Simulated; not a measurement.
**Ru_C in C (Fd-3m), charge −1**

Aim: the structure, spin and electronic states of Ru_C in C (Fd-3m) with charge −1. The model is a cell of 128 host atoms with 1 C taken out and 1 Ru put in.

Calculated with an electronic-structure code; plane-wave PAW DFT, PBEsol; relaxation and single points of a defect supercell at fixed charge in a uniform background.

## (1) The starting structure

The cell holds 128 atoms: 127 C and 1 Ru. Cell: a = 10.052 Å, b = 10.052 Å, c = 10.052 Å, α = 60.0°, β = 60.0°, γ = 60.0°. It derives from C (space group Fd-3m). Nearest the centre at fractional (0.500, 0.500, 0.500): Ru85 at 0.00 Å, C86 at 1.54 Å, C54 at 1.54 Å, C78 at 1.54 Å, C84 at 1.54 Å, C53 at 2.51 Å, C55 at 2.51 Å, C83 at 2.51 Å. The cell carries charge −1.

Screening for the image-charge correction: ε∞ = 5.87, ε0 = 5.87, from a response run on this crystal (DFPT, PBEsol) at that run's own cell.

The cell's shortest repeat is 10.1 Å.

The run is spin-polarised, with the moment locked to 1 μB.

## (2) Relaxation, PBEsol

Random displacements of about 0.05 Å break the site symmetry at the start, so that the relaxation can reach a distorted minimum if there is one. Forces are taken at one point at (¼, ¼, ¼). The cell holds 1 electron more than the neutral one, with a uniform background that keeps it neutral on the whole. The electron count is odd, so at least one spin is unpaired; this run locks the moment at 1 μB.

Contents of qm1_M1.relax/input.yaml:

```yaml
crystal:
  lattice:
    - [0.0, 1.77688093, 1.77688093]
    - [1.77688093, 0.0, 1.77688093]
    - [1.77688093, 1.77688093, 0.0]
  atoms:
    - { symbol: C, position: [0.0, 0.0, 0.0] }
    - { symbol: C, position: [0.25, 0.25, 0.25] }
  supercell: [4, 4, 4]
  defects: [{ substitution: { at: 84, symbol: Ru } }]
total_charge: -1
basis:
  ecutwfc: 420
  xc_grid: 2
hamiltonian:
  xc: pbesol
  pseudopotentials: { kind: paw, paw: { folder: soft_1 }, xc_functional: pbe }
kpoints:
  mp_grid: { grid: [1, 1, 1], shift: [0.25, 0.25, 0.25] }
magnetization:
  spin_polarized: true
  initial_magnetization: 1
  spin_locking: { lock_magnetization: hard }
scf:
  occupations: { method: fixed }
  max_iter: 100
output:
  forces: true
  charged_corrections: { epsilon: 5.87, static_epsilon: 5.87 }
relax:
  f_tol: 0.02
  max_steps: 80
  random_displacement: { amplitude: 0.05, seed: 6573 }
checkpoint:
  write: "../qm1_M1.relax.run"
  compress: false
  write_wavefunctions: true
  write_every: 100000
```

Command:

```
dft run input.yaml --threads 4 --pin off --max-ram 7536MiB --backend cpu --events-out ev --progress --plain --runs-dir out
```

Numbers of over 12 decimals in the logs are rounded to 6 here.

Output:

```text
[... repeated set-up lines and file paths are left out, and long positions are rounded to six places ...]
Engine: dft, aarch64-unknown-linux-gnu
Pseudopotentials: kind: paw
Pseudopotential: C, paw, valence charge 4, recommended cutoff 420 eV (normal), soft_1/C.paw
Pseudopotential: Ru, paw, valence charge 16, recommended cutoff 420 eV (normal), soft_1/Ru.paw
Functional definition: PBEsol
  exchange = pbesol_x
  correlation = pbesol_c
Crystal: 128 atoms, lattice volume = 718.100 Å³
Basis set: ecut = 420 eV, 14163 PW (Γ), exchange–correlation on 144×144×144 points (8 copies of the dense FFT grid, shifted against one another)
Bands: 391, of which v1, the nominal top of the filled ones, is band 263 counted from 1 (262 counted from 0)
Symmetry: 1 space group operations
k-points: 1
Non-local potential: C, projectors of the file, l = 0: 2, l = 1: 2, l = 2: 1
Non-local potential: Ru, projectors of the file, l = 0: 3, l = 1: 2, l = 2: 2, l = 3: 1
PAW form: soft (Blöchl's): semilocal exchange-correlation on the pseudo side does not see the compensation charge
PAW frozen core: C, regenerated for the run's functional, and the local potential with it (the file was generated under x = pbe(κ = 0.804, μ = 0.219515), c = pbe(β = 0.066725))
PAW frozen core: Ru, regenerated for the run's functional, and the local potential with it (the file was generated under x = pbe(κ = 0.804, μ = 0.219515), c = pbe(β = 0.066725))
PAW one-centre angular grid: C, 110 points (default); XC on 64 Gauss nodes
PAW one-centre angular grid: Ru, 590 points (default); XC on 64 Gauss nodes
Initial density: superposition of atomic densities (chi_scale 0.1, normalization cell)
Starting moments: Σ|m| = 1 μB on 128 of 128 sites
Initial wavefunctions: pseudopotential atomic-orbital guess
Functional: x = pbesol(κ = 0.804, μ = 0.123457), c = pbesol(β = 0.046)
SCF iter   1: F=—  HF=-37137.828934 eV  |F-HF|=—  |Δ(HF+E_count)|=         —  Δρ=7.16e-2 (↑7.13e-2 ↓7.16e-2)  dr2=1.03e2  dr2_m=8.40e-3  M=1.000 μB ∫|m|=1.000 μB  β_m=0.30  ethr=3.10e-3  ⟨swp⟩=4.0  Hψ=2642  notcnv=0  defer=240
preconditioner: auto → Resta (q_TF=auto, 2.590 Å⁻¹)  ε∞=4.4  [insulator: Δε(μ)=0.098 eV  Ē_g=17.150 eV  n_scr=180 (ndim 8)  ℏωp=31.5 eV  f_vac=0.000  ε∞_Penn≈4.4]
spin=Collinear: Resta preconditioning applied to the charge; magnetization (m = ρ↑ − ρ↓) channel mixes plain (no charge-response kernel on spin).
SCF iter   2: F=—  HF=-37118.964120 eV  |F-HF|=—  |Δ(HF+E_count)|=    1.89e1  Δρ=5.14e-2 (↑5.12e-2 ↓5.14e-2)  dr2=5.37e1  dr2_m=4.08e-3  M=1.000 μB ∫|m|=1.002 μB  β_m=0.65  ethr=3.10e-3  ⟨swp⟩=3.0  Hψ=1331  notcnv=0  defer=241
SCF iter   3: F=—  HF=-37098.267403 eV  |F-HF|=—  |Δ(HF+E_count)|=    2.07e1  Δρ=5.66e-3 (↑5.66e-3 ↓5.36e-3)  dr2=8.28e-1  dr2_m=3.00e-3  M=1.000 μB ∫|m|=1.046 μB  β_m=0.63  ethr=3.10e-3  ⟨swp⟩=3.0  Hψ=1093  notcnv=0  defer=251
SCF iter   4: F=—  HF=-37098.226859 eV  |F-HF|=—  |Δ(HF+E_count)|=   4.05e-2  Δρ=2.41e-3 (↑2.41e-3 ↓2.41e-3)  dr2=8.31e-2  dr2_m=2.79e-4  M=1.000 μB ∫|m|=1.030 μB  β_m=0.74  ethr=1.58e-4  ⟨swp⟩=3.0  Hψ=1344  notcnv=0  defer=253
SCF iter   5: F=—  HF=-37098.274975 eV  |F-HF|=—  |Δ(HF+E_count)|=   4.81e-2  Δρ=7.11e-4 (↑7.11e-4 ↓6.91e-4)  dr2=8.87e-3  dr2_m=4.56e-5  M=1.000 μB ∫|m|=1.032 μB  β_m=0.78  ethr=1.58e-5  ⟨swp⟩=3.0  Hψ=1073  notcnv=0  defer=253
SCF iter   6: F=—  HF=-37098.278991 eV  |F-HF|=—  |Δ(HF+E_count)|=   4.02e-3  Δρ=1.14e-4 (↑1.14e-4 ↓1.07e-4)  dr2=2.91e-4  dr2_m=2.64e-6  M=1.000 μB ∫|m|=1.034 μB  β_m=0.80  ethr=1.69e-6  ⟨swp⟩=3.0  Hψ=1310  notcnv=0  defer=253
SCF iter   7: F=—  HF=-37098.279117 eV  |F-HF|=—  |Δ(HF+E_count)|=   1.25e-4  Δρ=2.87e-5 (↑2.87e-5 ↓2.76e-5)  dr2=1.10e-5  dr2_m=1.20e-7  M=1.000 μB ∫|m|=1.034 μB  β_m=0.88  ethr=5.54e-8  ⟨swp⟩=2.5  Hψ=1066  notcnv=0  defer=253
SCF iter   8: F=-37098.279127 eV  HF=-37098.279128 eV  |F-HF|=8.13e-7  |Δ(HF+E_count)|=   1.16e-5  Δρ=7.77e-6 (↑7.77e-6 ↓7.39e-6)  dr2=1.55e-6  dr2_m=6.36e-9  M=1.000 μB ∫|m|=1.034 μB  ethr=1.90e-9  ⟨swp⟩=4.0  Hψ=1869  notcnv=0
SCF 1 converged in 8 iterations: F = -37098.279127 eV  dr2 = 1.55e-6
  greatest PAW one-centre occupation: 1.000 electrons in one spin orbital (limit 2), on the Ru atom at site 84 (counted from 0), in its partial waves of l = 0
relax step   1: F+E_penalty+E_count = -37098.27912732 eV  Δ(F+E_penalty+E_count) = +0.000e0 eV  max|allowed force component| = 1.308e1 eV/Å  Δτ_max = 0.0000 Å  (8 SCF iters, dr2 threshold 1.00e-5 eV, accepted)
[... the SCF cycles and remarks between the steps are left out from here to the last step ...]
relax step   2: F+E_penalty+E_count = -37110.32054541 eV  Δ(F+E_penalty+E_count) = -1.204e1 eV  max|allowed force component| = 4.656e0 eV/Å  Δτ_max = 0.1604 Å  (9 SCF iters, dr2 threshold 1.00e-4 eV, accepted)
relax step   3: F+E_penalty+E_count = -37112.86427693 eV  Δ(F+E_penalty+E_count) = -2.544e0 eV  max|allowed force component| = 8.660e-1 eV/Å  Δτ_max = 0.1219 Å  (6 SCF iters, dr2 threshold 1.00e-4 eV, accepted)
relax step   4: F+E_penalty+E_count = -37112.93602140 eV  Δ(F+E_penalty+E_count) = -7.174e-2 eV  max|allowed force component| = 4.710e-1 eV/Å  Δτ_max = 0.0388 Å  (6 SCF iters, dr2 threshold 4.69e-5 eV, accepted)
relax step   5: F+E_penalty+E_count = -37112.97523240 eV  Δ(F+E_penalty+E_count) = -3.921e-2 eV  max|allowed force component| = 4.891e-1 eV/Å  Δτ_max = 0.0401 Å  (6 SCF iters, dr2 threshold 1.39e-5 eV, accepted)
relax step   6: F+E_penalty+E_count = -37112.99347088 eV  Δ(F+E_penalty+E_count) = -1.824e-2 eV  max|allowed force component| = 2.544e-1 eV/Å  Δτ_max = 0.0363 Å  (5 SCF iters, dr2 threshold 7.08e-5 eV, accepted)
relax step   7: F+E_penalty+E_count = -37112.99663973 eV  Δ(F+E_penalty+E_count) = -3.169e-3 eV  max|allowed force component| = 3.222e-2 eV/Å  Δτ_max = 0.0135 Å  (4 SCF iters, dr2 threshold 1.75e-5 eV, accepted)
relax step   8: F+E_penalty+E_count = -37112.99684453 eV  Δ(F+E_penalty+E_count) = -2.048e-4 eV  max|allowed force component| = 2.553e-2 eV/Å  Δτ_max = 0.0015 Å  (5 SCF iters, accepted)
SCF iter   1: F=—  HF=-37112.997644 eV  |F-HF|=—  |Δ(HF+E_count)|=         —  Δρ=3.94e-5 (↑3.88e-5 ↓3.94e-5)  dr2=2.25e-5  dr2_m=3.97e-7  M=1.000 μB ∫|m|=1.065 μB  β_m=0.30  ethr=5.03e-8  ⟨swp⟩=4.5  Hψ=1477  notcnv=0  defer=246
SCF iter   2: F=—  HF=-37112.996916 eV  |F-HF|=—  |Δ(HF+E_count)|=   7.28e-4  Δρ=2.76e-5 (↑2.70e-5 ↓2.76e-5)  dr2=9.89e-6  dr2_m=2.12e-7  M=1.000 μB ∫|m|=1.065 μB  β_m=0.61  ethr=4.29e-9  ⟨swp⟩=2.0  Hψ=806  notcnv=0  defer=246
SCF iter   3: F=—  HF=-37112.996914 eV  |F-HF|=—  |Δ(HF+E_count)|=   2.52e-6  Δρ=4.09e-6 (↑4.09e-6 ↓3.90e-6)  dr2=3.56e-7  dr2_m=6.11e-9  M=1.000 μB ∫|m|=1.065 μB  β_m=0.64  ethr=1.88e-9  ⟨swp⟩=2.0  Hψ=1060  notcnv=0  defer=246
iter 4 did not close the SCF: its close was put off for a magnetic moment that had not settled (scf_convergence_deferred on its scf_iter line)
SCF iter   4: F=-37112.996914 eV  HF=-37112.996914 eV  |F-HF|=7.36e-8  |Δ(HF+E_count)|=   5.23e-8  Δρ=1.66e-6 (↑1.66e-6 ↓1.62e-6)  dr2=9.34e-8  dr2_m=8.43e-10  M=1.000 μB ∫|m|=1.065 μB  β_m=0.59  ethr=1.90e-11  ⟨swp⟩=4.5  Hψ=1875  notcnv=0
SCF iter   5: F=-37112.996914 eV  HF=-37112.996914 eV  |F-HF|=2.56e-9  |Δ(HF+E_count)|=   1.39e-8  Δρ=5.27e-7 (↑5.27e-7 ↓5.05e-7)  dr2=6.14e-9  dr2_m=8.34e-11  M=1.000 μB ∫|m|=1.065 μB  ethr=1.78e-11  ⟨swp⟩=2.0  Hψ=1870  notcnv=0
SCF 9 converged in 5 iterations: F = -37112.996914 eV  dr2 = 6.14e-9
relax step   9: F+E_penalty+E_count = -37112.99691387 eV  Δ(F+E_penalty+E_count) = -6.934e-5 eV  max|allowed force component| = 1.279e-3 eV/Å  Δτ_max = 0.0007 Å  (5 SCF iters, accepted)
NSCF: frozen V_eff on 1 k-points
the band table was solved once a step of the walk had ended and its energy, with any forces and stress, was formed, with the checks that follow a solve (3726 applications of the Hamiltonian). They found nothing against the state; [...]
SCF converged after 5 iterations
Magnetization: 1.0000 μB (263.0000 up, 262.0000 down)
Absolute magnetization: 1.0667 μB (∫|ρ↑−ρ↓|, with the PAW one-centre terms)
Spin contamination: 0.0011 ħ² per cell (⟨S²⟩ above its minimum at these occupations)
Per-site moments (μB) at R_I (Å): [(0.000363732, 0.634602), (0.00048854, 0.634267), (0.000248011, 0.634170), [... 125 left out ...]
Free energy (F): -37112.996914 eV
Harris-Foulkes:  -37112.996914 eV  (|F-HF|=2.56e-9)
Internal energy: -37112.996914 eV  (E = F + TS)
E sigma→0 (E₀):  -37112.996914 eV
Fermi energy:    17.532570 (↑ 17.532570, ↓ 14.864140) eV
--- Per-component energies (eV) ---
  E_band       = 2267.449926
  E_kinetic    = 11988.066917
  E_local      = -9037.455280  (includes V_loc(G=0)·N_el)
  E_nonlocal   = 3353.722946
  E_hartree    = 2487.691490
  E_xc         = -6224.233910
  E_vxc        = -7718.180643  (∫ρ·V_xc dr)
  E_paw        = -15653.783065  (= ΣΔE_a)
  E_vpaw       = -1294.088117  (= ΣTr[D̂ρ^β])
  E_aug_tail   = 0.003230  (compensation charges beyond the density's cutoff)
  E_ewald      = -24029.942302
  E_core_change = 2.933058  (= ΣΔE_core)
  E_smearing   = -0.000000  (= −TS)
  E_closure    = 0.000000  (closes the sum)
  E_deformation_potential = -22.219496  (in the stress; not in F)
  Σ components = -37112.996914   (vs F -37112.996914, Δ=0.00e0)
--- Forces (eV/Å), atoms counted from 1 ---
  atom   1  C     -0.00010562    -0.00012691    -0.00015847
  atom   2  C     -0.00008125     0.00012820     0.00027754
  [... 50 atoms left out ...]
  atom  53  C      0.00037575    -0.00056527     0.00016899
  atom  54  C     -0.00045110     0.00006937    -0.00032465
  atom  55  C      0.00074359     0.00012673    -0.00078891
  [... 5 atoms left out ...]
  atom  61  C      0.00020190    -0.00078338    -0.00079097
  [... 16 atoms left out ...]
  atom  78  C      0.00035979     0.00005358     0.00057891
  atom  79  C     -0.00035018     0.00003315    -0.00058616
  [... 4 atoms left out ...]
  atom  84  C     -0.00012272     0.00051885    -0.00007155
  atom  85  Ru     0.00044355    -0.00019471     0.00017202
  atom  86  C     -0.00118722     0.00074788    -0.00029634
  atom  87  C      0.00004936     0.00029562    -0.00012297
  [... 41 atoms left out ...]
  max |Σ_I F_I| component: 1.84e-5 eV/Å
--- Charged-cell corrections in eV (Makov–Payne, q = -1.000 e, ε = 5.870) ---
  F (periodic)     = -37112.996914  (uncorrected; the corrections below are reported, never added to it)
  E_corr1          = +0.395605  (monopole, q²α_M/2εL)
  F Makov-Payne    = -37112.601309  (F + E_corr1; no measured alignment; for a localised charge, not one spread in a band: unchecked)
  no potential alignment in this run, which stands beside a crystal: run the host's input off dft write-host-input, and read the two finished runs by dft place-levels (neither reads a slab, a wire or a sheet, whose cell leaves a vacuum)
--- Band table (eV) ---
  k-point 0 ↑: bands = ["-56.1604", "-26.6626", "-26.5269", "-26.5268", [... 383 left out ...] "24.7435", "24.7754", "24.7754", "24.8068"]
  k-point 0 ↓: bands = ["-56.0075", "-26.4220", "-26.4220", "-26.3993", [... 383 left out ...] "24.7687", "24.7834", "24.7834", "24.8115"]
--- Relaxed structure (9 steps of the walk, 9 accepted, 0 SCFs on fresh bases) ---
  F+E_penalty+E_count = -37112.99691387 eV   max|allowed force component| = 1.279e-3 eV/Å
  atoms:
    - { symbol: C, position: [-4.1208537810623715e-5, -0.000279, 9.609557991762164e-5] }
    - { symbol: C, position: [0.062528, 0.062291, 0.062665] }
    [... 50 atoms left out ...]
    - { symbol: C, position: [0.244776, 0.500564, 0.500942] }
    - { symbol: C, position: [0.283988, 0.570608, 0.570982] }
    - { symbol: C, position: [0.244871, 0.500467, 0.752960] }
    [... 5 atoms left out ...]
    - { symbol: C, position: [0.244872, 0.752587, 0.500841] }
    [... 16 atoms left out ...]
    - { symbol: C, position: [0.570849, 0.283738, 0.570984] }
    - { symbol: C, position: [0.500705, 0.244631, 0.752963] }
    [... 4 atoms left out ...]
    - { symbol: C, position: [0.570846, 0.570608, 0.284119] }
    - { symbol: Ru, position: [0.505813, 0.505561, 0.505943] }
    - { symbol: C, position: [0.579188, 0.578957, 0.579329] }
    - { symbol: C, position: [0.501105, 0.500871, 0.756190] }
    [... 41 atoms left out ...]
```

Wall time 4.5 min (4 threads of Arm Neoverse V1, shared host); peak memory 3.4 GiB; 18 min of CPU time.

The steps of the relaxation:

```csv
step,energy less that of the first step (eV),largest force component (eV/Å)
1,0.0000,13.0837
2,-12.0414,4.6557
3,-14.5851,0.8660
4,-14.6569,0.4710
5,-14.6961,0.4891
6,-14.7143,0.2544
7,-14.7175,0.0322
8,-14.7177,0.0255
9,-14.7178,0.0013
```

The atoms that moved most (Å, from the sites as typed, ahead of the random displacement, the mean shift of all atoms taken out):

```csv
atom,dx,dy,dz,length
C86,0.236,0.235,0.236,0.408
C78,-0.145,0.117,-0.145,0.236
C84,-0.145,-0.145,0.117,0.236
C54,0.117,-0.145,-0.145,0.236
Ru85,0.081,0.081,0.081,0.140
C117,0.014,0.049,0.049,0.071
C87,0.049,0.049,0.014,0.071
C93,0.049,0.014,0.049,0.071
```

The largest force component ends at 0.0013 eV/Å, within the tolerance of 0.02 eV/Å. The energy fell by 14.72 eV, counted from the randomly displaced start.

Neighbours of Ru85 at the end:

```csv
atom,distance (Å)
C86,1.807
C78,1.827
C84,1.827
C54,1.827
C117,2.469
C87,2.469
C93,2.469
C109,2.558
C115,2.558
C79,2.558
C55,2.558
C91,2.558
C61,2.558
```

(Part 1 of 2 ends here.)

[Logs are printed without paths, hosts, clocks, repeated set-up lines and the standing remarks that a program may print on its own settings, such as how far it seeks lower states.]

[Hosts, paths, dates, database ids (printed as entryN), source tags and the programs' standing remarks are cut or masked in the printed files.]

[A defect's name tells the site on which it was built; relaxed atoms can leave that site.]

[For some hosts the program warned that the k-mesh of the response run may be too coarse for force constants and the static dielectric constant; such warnings are not shown here.]
